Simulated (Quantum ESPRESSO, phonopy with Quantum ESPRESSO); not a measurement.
# Grüneisen parameters and expansion of KI (Fm-3m), part 6 of 8

Aim: how the vibrations of KI shift with volume, and the expansion that follows.

Experimental results on record:
- volume expansion coefficient 113.7 1e-6/K near room temperature (given in “Descriptors for thermal expansion in solids”, 2017, arXiv:1701.03966)

Quantum ESPRESSO 7.5; DFT LDA, scalar-relativistic, plane waves, GBRV ultrasoft pseudopotentials.

So far. Step 5 (Zone-centre response): The Born charges sum to zero within 0.015 e; the rest is removed before use. Acoustic frequencies in this log differ from zero by the error of the sum rule, which ph.x does not impose. Step 6 (A displaced supercell): At this level the gap is 3.90 eV on the k-mesh of the self-consistent run, which can miss the band edges.

**8. Lattice dynamics at this volume, V/V0 1**

This step: DFT LDA, scalar-relativistic, plane waves, GBRV ultrasoft pseudopotentials (phonopy with Quantum ESPRESSO 4.10.0 / 7.5).

Elapsed: 8.1 min, on 8 threads of Arm Neoverse N1, shared host.

Numbers from this step:

```
point group                              : m-3m
highest frequency                        : 148.7 cm⁻¹
Debye temperature from the second moment : 174 K
lowest frequency on the path             : 0 cm⁻¹
zero-point energy                        : 0.03173 eV/cell
Γ frequencies                            : 0, 0, 0, 118.9, 118.9, 118.9 cm⁻¹ (negative: imaginary)
```

Phonopy, LO-TO term from ph.x's tensors. The phonon branches at the labelled points (cm⁻¹):

```csv
point,branch 1,branch 2,branch 3,branch 4,branch 5,branch 6
Γ,0,0,0,119,119,149
halfway,22,22,68,122,122,128
X,27,27,46,123,123,129
halfway,32,36,45,121,124,129
U,42,43,53,116,125,128
jump to K,42,43,53,116,125,128
halfway,26,54,61,106,124,138
Γ,0,0,0,119,119,149
halfway,41,41,50,114,114,146
L,61,61,72,106,106,142
halfway,51,51,65,110,118,134
W,38,38,63,113,127,127
halfway,31,44,46,119,124,129
X,27,27,46,123,123,129
```

The phonon branches as a text plot (rows in cm⁻¹):

```
    146 |**                      ***************
    139 |  **                   *               ******
    133 |    *                **                      **
    127 |     *******************                       *********
    121 |****************        ********             **     ****
    115 |                **        **    ****        *  *****
    108 |                  ***  ***          ***********
    102 |                     **
     96 |
     90 |
     84 |
     77 |
     71 |       **          **                  *****
     65 |     **           *  **               *     ******
     59 |    *    *         *****            ** *****      **
     53 |          **     **    ***         *  *     **
     46 |            *****       **          **        *     ****
     40 |  **           ****               **           ***** *
     34 |              **   ****   **      *               **  *
     28 |         *****         *  **    **                  ****
     22 | *   ****               **      **
     15 |  ***                     ***  *
      9 | *                          *  *
      3 |*                            **
         Γ           X  U|K            Γ         L        W     X
```

Harmonic. Thermo, by row:

| T (K) | F_vib (meV/atom) | S (J/mol-atom/K) | C_V (J/mol-atom/K) |
| --- | --- | --- | --- |
| 0 | 15.86 | 0 | 0 |
| 50 | 13.54 | 11.75 | 15.44 |
| 100 | 3.85 | 24.84 | 21.62 |
| 150 | -11.52 | 33.99 | 23.35 |
| 200 | -30.98 | 40.82 | 24.02 |
| 250 | -53.58 | 46.22 | 24.34 |
| 300 | -78.72 | 50.67 | 24.52 |
| 350 | -106 | 54.46 | 24.63 |
| 400 | -135.1 | 57.75 | 24.7 |
| 450 | -165.8 | 60.66 | 24.75 |
| 500 | -197.9 | 63.27 | 24.78 |
| 550 | -231.3 | 65.64 | 24.81 |
| 600 | -265.9 | 67.8 | 24.83 |
| 650 | -301.6 | 69.78 | 24.84 |
| 700 | -338.2 | 71.63 | 24.86 |
| 750 | -375.8 | 73.34 | 24.87 |
| 800 | -414.2 | 74.95 | 24.88 |
| 850 | -453.4 | 76.46 | 24.88 |
| 900 | -493.4 | 77.88 | 24.89 |
| 950 | -534.1 | 79.22 | 24.89 |
| 1000 | -575.5 | 80.5 | 24.9 |

Phonopy on the run's constants, 15x15x15 mesh, Gaussian sigma 2.0 cm⁻¹. Modes against wavenumber; read off at these points; values in 1/cm⁻¹/cell:

| wavenumber (cm⁻¹) | I | K |
| --- | --- | --- |
| -5.0 | 6.0e-6 | 0 |
| 0.0 | 1.4e-4 | 4.0e-5 |
| 5.0 | 3.1e-4 | 9.1e-5 |
| 10.0 | 0.00145 | 4.4e-4 |
| 15.0 | 0.00436 | 0.00126 |
| 20.0 | 0.00810 | 0.00224 |
| 25.0 | 0.0207 | 0.00548 |
| 30.0 | 0.0376 | 0.00945 |
| 35.0 | 0.0456 | 0.0106 |
| 40.0 | 0.0518 | 0.0109 |
| 45.0 | 0.0568 | 0.0104 |
| 50.0 | 0.0569 | 0.00819 |
| 55.0 | 0.0688 | 0.00627 |
| 58.5 | 0.0754 | 0.00423 |
| 60.0 | 0.0734 | 0.00361 |
| 65.0 | 0.0722 | 0.00272 |
| 66.1 | 0.0737 | 0.00242 |
| 70.0 | 0.0295 | 6.5e-4 |
| 75.0 | 4.2e-4 | 9.0e-6 |
| 80.0 | 0 | 0 |
| 85.0 | 0 | 0 |
| 90.0 | 0 | 0 |
| 95.0 | 0 | 0 |
| 100.0 | 1.3e-5 | 7.4e-4 |
| 105.0 | 0.00141 | 0.0355 |
| 110.0 | 0.00684 | 0.0761 |
| 115.0 | 0.0114 | 0.0760 |
| 120.0 | 0.0184 | 0.0860 |
| 122.7 | 0.0206 | 0.0931 |
| 125.0 | 0.0166 | 0.0809 |
| 130.0 | 0.00878 | 0.0712 |
| 135.0 | 0.00315 | 0.0474 |
| 140.0 | 0.00283 | 0.0377 |
| 145.0 | 0.00232 | 0.0148 |
| 150.0 | 3.4e-4 | 0.00134 |
| 155.0 | 0 | 3.6e-6 |

No LO-TO term. Modes at Γ, with each element's share of the kinetic energy:

```csv
mode,frequency (cm⁻¹),symmetry,K %,I %
1,0.0,T1u,24,76
2,0.0,T1u,24,76
3,0.0,T1u,24,76
4,118.9,T1u,76,24
5,118.9,T1u,76,24
6,118.9,T1u,76,24
```

Displacements in mode 5 (118.9 cm⁻¹), the largest set to 1:
```
K1   0.00  0.00  1.00
I2   0.00  0.00 -0.31
```

No mode is imaginary beyond numerical noise along the path.

The time given is that of the 2 pw.x runs on displaced cells behind this step, not all of which are shown.

**9. Ground state at this cell, V/V0 1.015**

A tight ground state at this cell gives the energy and pressure of this member.

This step: DFT LDA, scalar-relativistic, plane waves, GBRV ultrasoft pseudopotentials (Quantum ESPRESSO 7.5).

System of this step: KI. Symmetry: Fm-3m, No. 225, cubic system. Conventional cell: a = 6.817 Å, b = 6.817 Å, c = 6.817 Å, α = 90.00°, β = 90.00°, γ = 90.00°. Nearest to K lie 6 I at 3.41 Å. Nearest to I lie 6 K at 3.41 Å. Farther neighbours and most contacts between anions are not listed.

The input, scf.in:

```
&control
   calculation = 'scf'
   prefix = 'x'
   outdir = './tmp'
   pseudo_dir = './pseudo'
   tprnfor = .true.
   tstress = .true.
/
&system
   ibrav = 0
   nat = 2
   ntyp = 2
   ecutwfc = 40.0
   ecutrho = 240.0
   occupations = 'fixed'
   nbnd = 10
/
&electrons
   conv_thr = 1.0d-12
   mixing_beta = 0.7
   electron_maxstep = 100
/
ATOMIC_SPECIES
 K      39.0983  K.upf
 I     126.9045  I.upf
CELL_PARAMETERS angstrom
     0.000000000    3.408744032    3.408744032
     3.408744032    0.000000000    3.408744032
     3.408744032    3.408744032    0.000000000
ATOMIC_POSITIONS crystal
 K      0.000000000   0.000000000   0.000000000
 I      0.500000000   0.500000000   0.500000000
K_POINTS automatic
 8 8 8 0 0 0
```

Started as:

```
OMP_NUM_THREADS=1 mpirun -n 8 pw.x -nk 8 -in scf.in > scf.out
```

Log:

```text
[banner, memory and clock lines left out]
Program PWSCF v.7.5

     Message from routine setup:
     using ibrav=0 with symmetry is DISCOURAGED, use correct ibrav instead

     G-vector sticks info

     bravais-lattice index     =            0
     lattice parameter (alat)  =       9.1098  a.u.
     unit-cell volume          =     534.5764 (a.u.)^3
     number of atoms/cell      =            2
     number of atomic types    =            2
     number of electrons       =        16.00
[...]
atom    2 type  2   force =     0.00000000   -0.00000000    0.00000000

     Total force =     0.000000     Total SCF correction =     0.000000

     Computing stress (Cartesian axis) and pressure

          total   stress  (Ry/bohr**3)                   (kbar)     P=       -5.33
  -0.00003623   0.00000000   0.00000000           -5.33        0.00        0.00
   0.00000000  -0.00003623   0.00000000            0.00       -5.33        0.00
   0.00000000   0.00000000  -0.00003623            0.00        0.00       -5.33

     XML data file, charge density, pseudopotentials, collected wavefunctions
[key lines of the parts left out:]
!    total energy              =    -121.87448383 Ry
convergence has been achieved in  19 iterations
```

The job ended after 14 s (8 MPI ranks).

At this level the gap is 3.86 eV on the k-mesh of the self-consistent run, which can miss the band edges.

**10. Zone-centre response**

In a polar crystal the Born charges and ε∞ give the long-range dipole term that a finite supercell misses.

The input, ph.in:

```
phonons
&inputph
   prefix = 'x'
   outdir = './tmp'
   fildyn = 'x.dyn'
   tr2_ph = 1.0d-18
   epsil = .true.
/
0.000000000 0.000000000 0.000000000
```

scf.in is that of step 9.

Started as:

```
OMP_NUM_THREADS=1 mpirun -n 8 ph.x -nk 8 -in ph.in > ph.out
```

Log:

```text
[banner, memory and clock lines left out]
Program PHONON v.7.5

     ./tmp/x.save/

     IMPORTANT: XC functional enforced from input :
     Exchange-correlation= PZ
                           (   1   1   0   0   0   0   0)
     Any further DFT definition will be discarded
     Please, verify this is what you really want

     G-vector sticks info

     Check: negative core charge=   -0.000002
     Reading collected, re-writing distributed wavefunctions in ./tmp/

     Number and degeneracy of irreps per q-point
       N         xq(1)         xq(2)         xq(3)   N irreps
[...]
freq (    1) =      -0.175203 [THz] =      -5.844145 [cm-1]
     freq (    2) =      -0.175203 [THz] =      -5.844145 [cm-1]
     freq (    3) =      -0.175203 [THz] =      -5.844145 [cm-1]
     freq (    4) =       3.440710 [THz] =     114.769744 [cm-1]
     freq (    5) =       3.440710 [THz] =     114.769744 [cm-1]
     freq (    6) =       3.440710 [THz] =     114.769744 [cm-1]
 **************************************************************************

     Mode symmetry, O_h (m-3m)  point group:

     freq (   1-   3) =         -5.8  [cm-1]   --> T_1u G_15  G_4- I
     freq (   4-   6) =        114.8  [cm-1]   --> T_1u G_15  G_4- I
```

It took 2.8 min on 8 MPI ranks.

The Born charges sum to zero within 0.015 e; the rest is removed before use. Acoustic frequencies in this log differ from zero by the error of the sum rule, which ph.x does not impose.

**11. A displaced supercell**

One atom (for the harmonic constants) or a pair of atoms (for the cubic ones) is moved by a few hundredths of an ångström; the forces on all atoms give a column of force constants. The threshold is tight because the forces are small.

System of this step: KI. Symmetry: Imm2, No. 44, orthorhombic system. The conventional cell has a = 9.641 Å, b = 13.635 Å, c = 9.641 Å, α = 90.00°, β = 90.00°, γ = 90.00°. Nearest to K lie 6 I at 3.39 to 3.42 Å. Nearest to K lie 6 I at 3.41 Å. K has 6 I at 3.41 Å nearest. Nearest to I lie 6 K at 3.41 Å. Farther neighbours and most contacts between anions are not listed.

The input, disp-00001.in:

```
&control
   calculation = 'scf'
   prefix = 'x'
   outdir = './tmp'
   pseudo_dir = './pseudo'
   tprnfor = .true.
   disk_io = 'none'
/
&system
   ibrav = 0
   nat = 16
   ntyp = 2
   ecutwfc = 40.0
   ecutrho = 240.0
   occupations = 'fixed'
   nbnd = 66
/
&electrons
   conv_thr = 1.0d-11
   mixing_beta = 0.7
   electron_maxstep = 100
/
ATOMIC_SPECIES
 K      39.0983  K.upf
 I     126.9045  I.upf
CELL_PARAMETERS angstrom
     0.000000000    6.817488064    6.817488064
     6.817488064    0.000000000    6.817488064
     6.817488064    6.817488064    0.000000000
ATOMIC_POSITIONS crystal
 K      0.002074391   0.000000000   0.000000000
 K      0.500000000   0.000000000   0.000000000
 K      0.000000000   0.500000000   0.000000000
 K      0.500000000   0.500000000   0.000000000
 K      0.000000000   0.000000000   0.500000000
 K      0.500000000   0.000000000   0.500000000
 K      0.000000000   0.500000000   0.500000000
 K      0.500000000   0.500000000   0.500000000
 I      0.250000000   0.250000000   0.250000000
 I      0.750000000   0.250000000   0.250000000
 I      0.250000000   0.750000000   0.250000000
 I      0.750000000   0.750000000   0.250000000
 I      0.250000000   0.250000000   0.750000000
 I      0.750000000   0.250000000   0.750000000
 I      0.250000000   0.750000000   0.750000000
 I      0.750000000   0.750000000   0.750000000
K_POINTS automatic
 2 2 2 0 0 0
```

Started as:

```
OMP_NUM_THREADS=1 mpirun -n 4 pw.x -nk 4 -in disp-00001.in > disp-00001.out
```

Log:

```text
[banner, memory and clock lines left out]
Program PWSCF v.7.5

     Message from routine setup:
     using ibrav=0 with symmetry is DISCOURAGED, use correct ibrav instead

     G-vector sticks info

     bravais-lattice index     =            0
     lattice parameter (alat)  =      18.2196  a.u.
     unit-cell volume          =    4276.6111 (a.u.)^3
     number of atoms/cell      =           16
     number of atomic types    =            2
     number of electrons       =       128.00
[...]
atom    1 type  1   force =    -0.00000000   -0.00098884   -0.00098884
     atom    2 type  1   force =     0.00000000    0.00014709    0.00014709
     atom    3 type  1   force =     0.00011550   -0.00000803    0.00003190
[...]
atom   15 type  2   force =     0.00000196    0.00001290    0.00001290
     atom   16 type  2   force =     0.00000015   -0.00000743   -0.00000743

     Total force =     0.001633     Total SCF correction =     0.000001
     Message from routine punch:
     Nothing written, as per user request (disk_io='none')
[key lines of the parts left out:]
!    total energy              =    -974.99440654 Ry
convergence has been achieved in  22 iterations
```

Wall time 10 min (4 MPI ranks).

**12. Lattice dynamics at this volume, V/V0 1.015**

This step: DFT LDA, scalar-relativistic, plane waves, GBRV ultrasoft pseudopotentials (phonopy with Quantum ESPRESSO 4.10.0 / 7.5).

Run time: 10 min. Hardware: 8 threads.

No mode is imaginary beyond numerical noise along the path. The highest zone-centre mode (no LO–TO term) moved by -3.3 % for a volume change of +1.5 %.

The time given is that of the 2 pw.x runs on displaced cells behind this step, not all of which are shown.

**13. Self-consistent run, V/V0 0.985**

A tight ground state at this cell gives the energy and pressure of this member.

This step: DFT LDA, scalar-relativistic, plane waves, GBRV ultrasoft pseudopotentials (Quantum ESPRESSO 7.5).

System of this step: KI. The structure is cubic, space group Fm-3m (No. 225). The conventional cell has a = 6.750 Å, b = 6.750 Å, c = 6.750 Å, α = 90.00°, β = 90.00°, γ = 90.00°. K has 6 I at 3.37 Å nearest. Nearest to I lie 6 K at 3.37 Å. Farther neighbours and most contacts between anions are not listed.

scf.in, as its differences from that of step 10:

```diff
@@ -26,5 +26,5 @@
 CELL_PARAMETERS angstrom
-     0.000000000    3.408744032    3.408744032
-     3.408744032    0.000000000    3.408744032
-     3.408744032    3.408744032    0.000000000
+     0.000000000    3.374823931    3.374823931
+     3.374823931    0.000000000    3.374823931
+     3.374823931    3.374823931    0.000000000
 ATOMIC_POSITIONS crystal
```

Started as:

```
OMP_NUM_THREADS=1 mpirun -n 8 pw.x -nk 8 -in scf.in > scf.out
```

Log:

```text
[banner, memory and clock lines left out]
Program PWSCF v.7.5

     Message from routine setup:
     using ibrav=0 with symmetry is DISCOURAGED, use correct ibrav instead

     G-vector sticks info

     bravais-lattice index     =            0
     lattice parameter (alat)  =       9.0191  a.u.
     unit-cell volume          =     518.7761 (a.u.)^3
     number of atoms/cell      =            2
     number of atomic types    =            2
     number of electrons       =        16.00
[...]
atom    2 type  2   force =    -0.00000000   -0.00000000    0.00000000

     Total force =     0.000000     Total SCF correction =     0.000000

     Computing stress (Cartesian axis) and pressure

          total   stress  (Ry/bohr**3)                   (kbar)     P=       -0.27
  -0.00000184  -0.00000000   0.00000000           -0.27       -0.00        0.00
  -0.00000000  -0.00000184   0.00000000           -0.00       -0.27        0.00
   0.00000000   0.00000000  -0.00000184            0.00        0.00       -0.27

     XML data file, charge density, pseudopotentials, collected wavefunctions
[key lines of the parts left out:]
!    total energy              =    -121.87423942 Ry
convergence has been achieved in  14 iterations
```

Wall time 11 s (8 MPI ranks).

The run ends at a pressure of -0.03 GPa.

**14. Born charges and dielectric tensor**

In a polar crystal the Born charges and ε∞ give the long-range dipole term that a finite supercell misses.

ph.in is that of step 10.

scf.in is that of step 13.

Started as:

```
OMP_NUM_THREADS=1 mpirun -n 8 ph.x -nk 8 -in ph.in > ph.out
```

Log:

```text
[banner, memory and clock lines left out]
Program PHONON v.7.5

     ./tmp/x.save/

     IMPORTANT: XC functional enforced from input :
     Exchange-correlation= PZ
                           (   1   1   0   0   0   0   0)
     Any further DFT definition will be discarded
     Please, verify this is what you really want

     G-vector sticks info

     Check: negative core charge=   -0.000002
     Reading collected, re-writing distributed wavefunctions in ./tmp/

     Number and degeneracy of irreps per q-point
       N         xq(1)         xq(2)         xq(3)   N irreps
[...]
freq (    1) =      -0.194019 [THz] =      -6.471773 [cm-1]
     freq (    2) =      -0.194019 [THz] =      -6.471773 [cm-1]
     freq (    3) =      -0.194019 [THz] =      -6.471773 [cm-1]
     freq (    4) =       3.679340 [THz] =     122.729560 [cm-1]
     freq (    5) =       3.679340 [THz] =     122.729560 [cm-1]
     freq (    6) =       3.679340 [THz] =     122.729560 [cm-1]
 **************************************************************************

     Mode symmetry, O_h (m-3m)  point group:

     freq (   1-   3) =         -6.5  [cm-1]   --> T_1u G_15  G_4- I
     freq (   4-   6) =        122.7  [cm-1]   --> T_1u G_15  G_4- I
```

Wall time 2.7 min (8 MPI ranks).

The Born charges sum to zero within 0.015 e; the rest is removed before use. Acoustic frequencies in this log differ from zero by the error of the sum rule, which ph.x does not impose.

**15. Forces on a displaced cell**

One atom (for the harmonic constants) or a pair of atoms (for the cubic ones) is moved by a few hundredths of an ångström; the forces on all atoms give a column of force constants. The threshold is tight because the forces are small.

System of this step: KI. The structure is orthorhombic, space group Imm2 (No. 44). The conventional cell has a = 9.545 Å, b = 13.499 Å, c = 9.545 Å, α = 90.00°, β = 90.00°, γ = 90.00°. Nearest to K lie 6 I at 3.36 to 3.39 Å. Nearest to K lie 6 I at 3.37 Å. I has 6 K at 3.37 Å nearest. Farther neighbours and most contacts between anions are not listed.

disp-00001.in, as its differences from that of step 11:

```diff
@@ -26,7 +26,7 @@
 CELL_PARAMETERS angstrom
-     0.000000000    6.817488064    6.817488064
-     6.817488064    0.000000000    6.817488064
-     6.817488064    6.817488064    0.000000000
+     0.000000000    6.749647861    6.749647861
+     6.749647861    0.000000000    6.749647861
+     6.749647861    6.749647861    0.000000000
 ATOMIC_POSITIONS crystal
- K      0.002074391   0.000000000   0.000000000
+ K      0.002095241   0.000000000   0.000000000
  K      0.500000000   0.000000000   0.000000000
```

Started as:

```
OMP_NUM_THREADS=1 mpirun -n 4 pw.x -nk 4 -in disp-00001.in > disp-00001.out
```

Log:

```text
[banner, memory and clock lines left out]
Program PWSCF v.7.5

     Message from routine setup:
     using ibrav=0 with symmetry is DISCOURAGED, use correct ibrav instead

     G-vector sticks info

     bravais-lattice index     =            0
     lattice parameter (alat)  =      18.0383  a.u.
     unit-cell volume          =    4150.2088 (a.u.)^3
     number of atoms/cell      =           16
     number of atomic types    =            2
     number of electrons       =       128.00
[...]
atom    1 type  1   force =     0.00000000   -0.00111068   -0.00111068
     atom    2 type  1   force =    -0.00000000    0.00015247    0.00015247
     atom    3 type  1   force =     0.00011816   -0.00000897    0.00003457
[...]
atom   15 type  2   force =     0.00000220    0.00000796    0.00000796
     atom   16 type  2   force =     0.00000029   -0.00000730   -0.00000730

     Total force =     0.001845     Total SCF correction =     0.000006
     Message from routine punch:
     Nothing written, as per user request (disk_io='none')
[key lines of the parts left out:]
!    total energy              =    -974.99269724 Ry
convergence has been achieved in  24 iterations
```

It took 10 min on 4 MPI ranks.

(Continued in part 7 of 8.)

[Logs are printed without paths, hosts, clocks, repeated set-up lines and the standing remarks that a program may print on its own settings, such as how far it seeks lower states.]

[Hosts, paths, dates, database ids (printed as entryN), source tags and the programs' standing remarks are cut or masked in the printed files.]

[A step with changed settings may run another functional than the one named; its input shows which.]

[Pressures of single members of a volume series are the stress at the run's cutoff; with an incomplete basis they can lie off −dE/dV of the same runs, and they are not shown converged.]
